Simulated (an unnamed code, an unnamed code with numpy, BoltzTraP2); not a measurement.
# What limits the mobility in LiF

Aim: how strongly do carriers in LiF couple to the lattice, and what mobility can be expected? The cell was relaxed beforehand at this level; its volume lies 5.1 % under that of the starting entry.

Main program and level: unnamed code; DFT LDA, scalar-relativistic, plane waves, PAW.

This is a report of a sequence of runs, with most program output left out.

**1. Starting point**

Symmetry: P6_3mc, No. 186, hexagonal system. Conventional cell: a = 3.029 Å, b = 3.029 Å, c = 4.659 Å, α = 90.00°, β = 90.00°, γ = 120.00°. Nearest to Li lie 4 F at 1.82 to 1.83 Å. Nearest to F lie 4 Li at 1.82 to 1.83 Å. Farther neighbours and most contacts between anions are not listed.

**2. Tighter thresholds**

The runs that follow take small differences, which need a base closer to rest than an ordinary relaxation gives.

input.yaml

```yaml
crystal:
  lattice:
    - [3.0293214283, 0.0, 0.0]
    - [-1.5146607141, 2.6234693131, 0.0]
    - [0.0, 0.0, 4.6590731672]
  atoms:
    - { symbol: Li, position: [0.3333333333, 0.6666666667, 0.3839139501] }
    - { symbol: Li, position: [0.6666666667, 0.3333333333, 0.8839139501] }
    - { symbol: F, position: [0.3333333333, 0.6666666667, 0.9910840499] }
    - { symbol: F, position: [0.6666666667, 0.3333333333, 0.4910840499] }
kpoints:
  mp_grid: { grid: [9, 9, 6] }
hamiltonian:
  xc: lda
scf:
  occupations: { method: fixed }
output:
  forces: true
  stress: true
  eigenvalues: true
relax:
  adjacent_minimum: "off"
  f_tol: 0.001
  max_steps: 60
  cell: { stress_tol: 0.01 }
```

On the command line:

```console
$ dft run input.yaml --threads 2 --pin off --max-ram 5120MiB --backend cpu --events-out ev --progress --plain --runs-dir out
```

Elapsed: 8.4 s, on 2 threads of Arm Neoverse V2, shared host; peak memory 0.31 GiB; 16 s of CPU time.

Little changed from the start: no atom moved by 0.005 Å and no cell edge by 0.1 %.

Numbers from this step:

- free energy: -1997.2092 eV
- pressure: -9.40e-4 GPa
- energy per atom: -499.3023 eV
- volume per atom: 9.255 Å³
- VBM k: 0, 0, 0
- CBM k: 0, 0, 0
- gap on the ground-state mesh: 7.836 eV
- direct gap on the ground-state mesh: 7.836 eV

**3. Curvature at the band edges**

Central differences along 13 directions give the curvature at each extremum. Two step lengths are used, which the caption names.

input.yaml

```yaml
crystal:
  lattice:
    - [3.0305173268, 0.0, 0.0]
    - [-1.5152586634, 2.6245049916, 0.0]
    - [0.0, 0.0, 4.6545873751]
  atoms:
    - { symbol: Li, position: [0.3333333333, 0.6666666667, 0.384115548] }
    - { symbol: Li, position: [0.6666666667, 0.3333333333, 0.884115548] }
    - { symbol: F, position: [0.3333333333, 0.6666666667, 0.990882452] }
    - { symbol: F, position: [0.6666666667, 0.3333333333, 0.490882452] }
kpoints:
  mp_grid: { grid: [9, 9, 6] }
hamiltonian:
  xc: lda
scf:
  occupations: { method: gaussian, width: 0.01 }
  n_extra_bands: 10
output:
  eigenvalues: true
  eigenstates:
    kpoints:
      - [0.0, 0.0, 0.0]
      - [0.003858575, -0.001929287, 0.0]
      - [0.0, 0.003341624, 0.0]
      - [0.0, 0.0, 0.005926405]
      - [0.002728424, 0.000998673, 0.0]
      - [0.002728424, -0.003727097, 0.0]
      - [0.002728424, -0.001364212, 0.004190601]
      - [0.002728424, -0.001364212, -0.004190601]
      [... 98 more points cut here ...]
checkpoint:
  read: start.run
  write: ck
  compress: false
  write_wavefunctions: false
  write_every: 100000
```

Wall time 3.7 s (2 threads); peak memory 0.29 GiB.

This step gave:

| Quantity | Value |
| --- | --- |
| gap | 7.835 eV |
| least direct gap at the extrema | 7.835 eV |

Principal masses from central differences at 0.008 and 0.03 1/Å; none where several bands meet, where no mass tensor could be fitted or where the gap at the point is too small for a parabola. Band extrema:

```csv
band,point,k1,k2,k3,valleys in the zone,degeneracy,E - E_VBM (eV),direct gap there (eV),m1 (m_e),m2 (m_e),m3 (m_e),DOS mass of one valley (m_e),conductivity mass (m_e),non-parabolicity (1/eV)
conduction,Γ,0,0,0,1,1,7.835,7.835,0.847,0.882,0.882,0.87,0.87,-
valence,Γ,0,0,0,1,1,0,7.835,0.995,6.16,6.2,3.36,2.26,-
```

The refined gap is 7.835 eV, within a few meV of the value on the ground-state mesh.

**4. Deformation potentials**

Levels of different cells share no zero. Differences between bands need none; single edges are taken against the potential at the nuclei and a deep semicore band.

This step: DFT LDA, scalar-relativistic, plane waves, PAW (unnamed code with numpy post-processing).

This step gave:

- conduction volume potential: -3.275 eV, from the deepest semicore band
- valence volume potential: 2.274 eV, from the deepest semicore band
- longitudinal constants: 95.5, 95.5, 66.9 GPa, along x, y and z of the run's Cartesian frame, ions relaxed
- modulus for uniform scaling (Voigt): 65.5 GPa
- bulk modulus: 62.4 GPa
- volume deformation potential of the gap: -5.548 eV, dE_gap/dlnV
- pressure coefficient of the gap: 70.1 meV/GPa

Central differences at +-0.005; hydro per unit volume strain; mean over a degenerate set; potential at the nuclei: smooth potential under a Gaussian of 0.2 Å, mean over atoms; neither reference gives absolute potentials. Deformation, by row:

```csv
strain,band,point,kx (Å⁻¹),ky (Å⁻¹),kz (Å⁻¹),"dE/d(strain), from the electrostatic potential at the nuclei (eV)",the same from the deepest semicore band (eV),lowest branch less the mean (eV),highest branch less the mean (eV)
hydro,conduction,Γ,0,0,0,-4.476,-3.275,-,-
hydro,valence,Γ,0,0,0,1.073,2.274,-,-
xx,conduction,Γ,0,0,0,-4.389,-3.054,-,-
xx,valence,Γ,0,0,0,2.448,3.782,-,-
zz,conduction,Γ,0,0,0,-4.652,-3.724,-,-
zz,valence,Γ,0,0,0,-1.718,-0.79,-,-
```

One per cent more volume, by uniform scaling, moves the gap of 7.84 eV by -55 meV.

**5. Zone-centre phonons and dielectric response**

Polar scattering is set by the two dielectric constants and the longitudinal optical modes, which linear response at the zone centre gives.

This step: DFT LDA, scalar-relativistic, plane waves, PAW (unnamed code).

input.yaml, the sections that differ from step 3:

```yaml
scf:
  occupations: { method: fixed }
output:
  eigenvalues: true
phonons:
  method: dfpt
  dielectric: true
  rigid_motions: translations
# crystal, kpoints, hamiltonian: as in step 3
# checkpoint: removed
```

Run time: 25 s. Hardware: 2 threads; peak memory 0.53 GiB.

Numbers from this step:

| Quantity | Value |
| --- | --- |
| point group | 6mm |

ε∞:

```
1.94 0.00 0.00
0.00 1.94 0.00
0.00 0.00 1.95
```

ε₀ (ions relaxed, fixed cell):

```
3.91 0.00 0.00
0.00 3.91 0.00
0.00 0.00 4.71
```

Born charge (rows field, columns displacement) (e), principal values of the symmetric part by kind of site:

```csv
atom,atoms with these values,low,middle,high,mean
Li1,2,0.9681,0.9681,0.9904,0.9755
F3,2,-0.9904,-0.9681,-0.9681,-0.9755
```

In full for Li1:

```
0.9681 0.0000 0.0000
0.0000 0.9681 0.0000
0.0000 0.0000 0.9904
```

No LO-TO term; unit eigenvectors of the mass-weighted matrix. The modes at Γ (shares of kinetic energy by element, %):

```csv
mode,frequency (cm⁻¹),symmetry,Li %,F %
1,0.0,-,27,73
2,0.0,-,27,73
3,0.0,-,27,73
4,152.7,E2,24,76
5,152.7,E2,24,76
6,361.2,B1,0,100
7,431.4,A1,73,27
8,498.2,-,76,24
9,498.2,-,76,24
10,498.3,-,73,27
11,498.3,-,73,27
12,555.0,B1,100,0
```

Displacements in mode 5 (152.7 cm⁻¹), the largest set to 1:
```
Li1  0.92  0.00  0.00
Li2 -0.92  0.00  0.00
F3  -1.00  0.00  0.00
F4   1.00  0.00  0.00
```

Displacements in mode 10 (498.3 cm⁻¹), the largest set to 1:
```
Li1  1.00  0.00  0.00
Li2  1.00  0.00  0.00
F3  -0.37  0.00  0.00
F4  -0.37  0.00  0.00
```

The ions raise the dielectric constant from 1.94 to 4.18, as means over the axes. At Γ itself the modes leave out the LO-TO term; with it the longitudinal polar modes lie above their transverse partners.

**6. Models fed with these numbers**

The masses and dielectric data now enter closed formulas: Feynman's polaron for polar coupling.

This step: DFT LDA, scalar-relativistic, plane waves, PAW (unnamed code with numpy post-processing).

Isotropic Froehlich model, one effective LO mode; binding, v, w, mass and radius near 0 K, while the mobility takes v and w at 300 K. Polarons, by row:

```csv
carrier,Froehlich alpha,alpha hw (meV),Feynman binding energy (meV),v,w,model mass v²/w² (band masses),radius (Å),Hellwarth mobility at 300 K (cm²/Vs)
electron,3.23,279,294,3.43,2.46,1.95,9.55,11.2
hole,6.35,548,624,5.06,1.72,8.64,2.97,1.02
```

Polar modes alone. Table of electron mobility, Hellwarth polaron by temperature:

```csv
temperature (K),"electron mobility, Hellwarth polaron (cm²/Vs)"
100,3520
150,180
200,43.4
300,11.2
400,5.9
500,4.1
700,2.79
```

Polar modes alone. Table of hole mobility, Hellwarth polaron by temperature:

```csv
temperature (K),"hole mobility, Hellwarth polaron (cm²/Vs)"
100,326
150,18
200,4.35
300,1.02
400,0.487
500,0.319
700,0.216
```

Formulas: α = (e²/4πε₀ħ)(1/ε∞ − 1/ε₀)√(m/2ħω) with the density-of-states mass of one valley; Feynman's variational v and w at temperature (Ōsaka), with Hellwarth's mobility on the conductivity mass; acoustic rate ∝ D² kT g(E)/C; Brooks–Herring impurities; elastic rates added at each energy, and the polar term solved with its in-scattering on Rode's ladder of energies E ± ħω; hydrogenic level 13.6 eV · m/ε₀² on the conductivity mass.

The models took:

| Property | Result |
| --- | --- |
| masses from | DFT LDA, scalar-relativistic, plane waves, PAW  |
| coupling from | DFT LDA, scalar-relativistic, plane waves, PAW  |
| ε∞ | 1.941  |
| ε static | 4.176  |
| LO energy | 86.23 meV, effective (Hellwarth-Biaggio B) |
| longitudinal modulus | 86 GPa |
| potential reference | deepest semicore band  |
| electron DOS mass | 0.87 m_e, one valley and band |
| electron conductivity mass | 0.87 m_e |
| electron valleys or bands | 1  |
| hole DOS mass | 3.36 m_e, one valley and band |
| hole conductivity mass | 2.26 m_e |
| hole valleys or bands | 1  |

**7. Results**

* electron polaron: α = 3.23, binding 294 meV, Hellwarth mobility (polar modes) 11.2 cm²/Vs at 300 K
* hole polaron: α = 6.35, binding 624 meV, Hellwarth mobility (polar modes) 1.02 cm²/Vs at 300 K

The electron couples with intermediate strength. The hole couples strongly (α over 6): the continuum model fails near the lattice spacing, and a small polaron is likely. No relaxation-time mobility is given for the electron: its polar coupling is too strong for a scattering picture. No relaxation-time mobility is given for the hole: its polar coupling is too strong for a scattering picture. The continuum model cannot tell whether a carrier traps itself on a few atoms, as holes do in many halides and oxides. The polaron radius of the hole lies under the size of the cell, where the continuum picture fails. The pressure coefficient in the table follows from the strain along each axis, since pressure strains this cell unevenly. The masses differ strongly by direction, which one averaged mobility hides. These are closed-form models on parabolic, isotropic bands, good for trends. They leave out intervalley, optical deformation and piezoelectric scattering, so where polar coupling is weak the mobilities can be several times too high, for holes up to ten times. Semilocal functionals usually give gaps that are too small, and light masses that are too light along with them. Heavy hole masses rest on level differences of a few meV, which the changing plane-wave count disturbs at this cutoff; they can be off by a quarter. Below cubic symmetry pressure strains the axes unequally, so the pressure coefficient is built from the potentials along the axes and differs from −a/B.

[Launcher and loader lines and one remark on files are left out of these logs.]

[Logs are printed without paths, hosts, clocks, repeated set-up lines and the standing remarks that a program may print on its own settings, such as how far it seeks lower states.]

[Hosts, paths, dates, database ids (printed as entryN), source tags and the programs' standing remarks are cut or masked in the printed files.]
